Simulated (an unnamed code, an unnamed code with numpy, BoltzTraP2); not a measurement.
## Ga2AsP: electron mobility, acoustic against temperature, fitted and tested on a withheld row

System: Ga2AsP, 2 Ga, 1 P and 1 As in the cell, space group R3m. Cell as run: a = 6.797, b = 6.797, c = 6.797 Å, angles 33.5, 33.5, 33.5°, 4 atoms. From the study “What limits the mobility in Ga2AsP”.

Method: DFT PBEsol, scalar-relativistic, plane waves, PAW (unnamed code). Settings shared by all rows: cutoff 420 eV. The relaxation-time mobilities include in-scattering, computed again from the inputs after a first pass without it. The continuum model cannot tell whether a carrier traps itself on a few atoms, as holes do in many halides and oxides. Two models stand side by side: the polaron model dresses the carrier and counts polar modes alone, while the relaxation-time model keeps the bare mass and adds acoustic and impurity scattering, so their mobilities need not agree. Hellwarth's formula also reads low where kT is well under the phonon energy, by about 3kT/2ħω. These are closed-form models on parabolic, isotropic bands, good for trends.

Models at n = N_ionised = 1e16 cm^-3; no intervalley or optical deformation scattering.

Results; the value marked ? is withheld:

```tsv
temperature (K)	electron mobility, acoustic (cm²/Vs)
100	511000
150	280000
200	182000
300	99400
400	?
500	46200
700	27900
```

Q: Fit the rows given and predict the electron mobility, acoustic at temperature = 400 K.

**Law.** Phonon-limited mobilities often follow a power of the temperature over a limited range, a straight line of ln μ against ln T. Only rows from 200 K up are used. In symbols, ln μ = c0 + c1 ln T, with electron mobility, acoustic in cm²/Vs.

**Fit.** Least squares on 4 rows: the means are 5.94195 for ln T and 11.1489 for ln μ; the sums about the means are Sxx = 0.916402 and Sxy = -1.37217. So c1 = Sxy/Sxx = -1.4973 and c0 = 11.1489 − c1 × 5.94195 = 20.046.

```tsv
temperature (K)	ln T	ln μ	computed	fit	computed − fit
200	5.2983	12.1118	182000	182199.1	-199.1
300	5.7038	11.5069	99400	99280.1	119.9
500	6.2146	10.7407	46200	46206.7	-6.7
700	6.5511	10.2364	27900	27918.3	-18.3
```

The exponent is c1 = -1.5, so μ goes as T^-1.5 over this range. This recovers the T^(−3/2) law that the deformation-potential formula has built in.

**Prediction.** At temperature = 400 K, ln T = 5.9915, the fit gives ln μ = 11.0749, so the law predicts 64532.7 cm²/Vs. The computed value is 64600 cm²/Vs, 67.3 above the prediction (0.1 % of it). The row lies between fitted rows, so this is an interpolation.

Measured cost of this study's runs, whether or not they are used above (PBEsol, Ga2AsP, 4 atoms), all on 2 threads of Intel Xeon Platinum 8488C (Sapphire Rapids), shared host:

| program | run | k-mesh | cutoff | dense mesh | runs | wall time |
| --- | --- | --- | --- | --- | --- | --- |
| unnamed code | SCF | 6×6×6 | 420 eV | – | 2 | 3.7 to 6.7 s each |
| unnamed code | cell relaxation | 9×9×9 | 420 eV | – | 2 | 21 to 29 s each |
| unnamed code | SCF, dense-mesh levels and bands, from a saved state | 9×9×9 | 420 eV | 18×18×18 | 1 | 38 s |
| unnamed code | SCF and states at listed k-points, from a saved state | 9×9×9 | 420 eV | – | 1 | 16 s |
| BoltzTraP2 | BoltzTraP2 interpolation and integration | – | – | 18×18×18 | 1 | 8.5 s |
| unnamed code | relaxation of atoms and states at listed k-points | 6×6×6 | 420 eV | – | 6 | 6.3 to 21 s each |
| unnamed code | DFPT phonons | 9×9×9 | 420 eV | – | 1 | 6.3 min |

[Launcher and loader lines and one remark on files are left out of these logs.]

[Logs are printed without paths, hosts, clocks, repeated set-up lines and the standing remarks that a program may print on its own settings, such as how far it seeks lower states.]

[Hosts, paths, dates, database ids (printed as entryN), source tags and the programs' standing remarks are cut or masked in the printed files.]
